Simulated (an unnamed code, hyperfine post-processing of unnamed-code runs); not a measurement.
# A contact shift by hand: 23Na in NaGdS2

A spin-polarised calculation (DFT, PBEsol+U, plane-wave PAW, default files (PAW set soft_2), collinear spin, scalar-relativistic; the unnamed code) with all Gd moments parallel (S = 3.5 each) puts a spin density ρ↑ − ρ↓ of -0.03226 e/Å³, counted along the moments, at one Na nucleus (12 Gd through links of 90° (12) and 175° (6)). Take g = 2, spin-only moments and Θ = 0 K (a pure Curie law); γ/2π of 23Na is 11.2688 MHz/T.

**Task.** Find the contact field, the hyperfine constant and the contact shift at 330 K and 270 K, supposing that the crystal is a paramagnet with these local moments at both.

1. A spin density ρ_s carries a moment density μB ρ_s, and the contact field is B_c = (2μ₀/3) μB ρ_s. For 1 e/Å³ that is 7.769 T, so B_c = -0.2506 T.

2. With H = A S·I summed over the ions, A = γB_c/(2πS) = 11.2688 × −0.2506 / 3.5 = -0.807 MHz.

3. In a field B0 the paramagnet reaches only a fraction of saturation, M/M_sat = g μB (S + 1) B0 / [3 k_B (T − Θ)]. At 330 K this is 6.1065e-03 per tesla, or 7.14 % at 11.7 T.

4. The shift is that fraction of B_c over B0, so B0 drops out: δ = -0.2506 × 6.1065e-03 × 10⁶ = -1530 ppm at 330 K.

5. At 270 K it scales by (330 − Θ)/(270 − Θ) = 1.222, to -1870 ppm.

6. The sign says that the spin at the nucleus is opposite to the Gd moments, as where spin polarisation outweighs delocalisation. Over this level and the 1 other of the session's ladder with the same moment and an open gap (any hybrids aside), the field runs from -0.251 to -0.145 T. Orbital and pseudocontact parts are not included.

The run (unnamed code, SCF and fields at the nuclei, PBEsol+U, spin-polarised, NaGdS2, 8 atoms, k-mesh 6×6×6, cutoff 420 eV) took 54 s on 4 threads of Arm Neoverse N1, shared host.

[Hosts, paths, dates, database ids (printed as entryN), source tags and the programs' standing remarks are cut or masked in the printed files.]
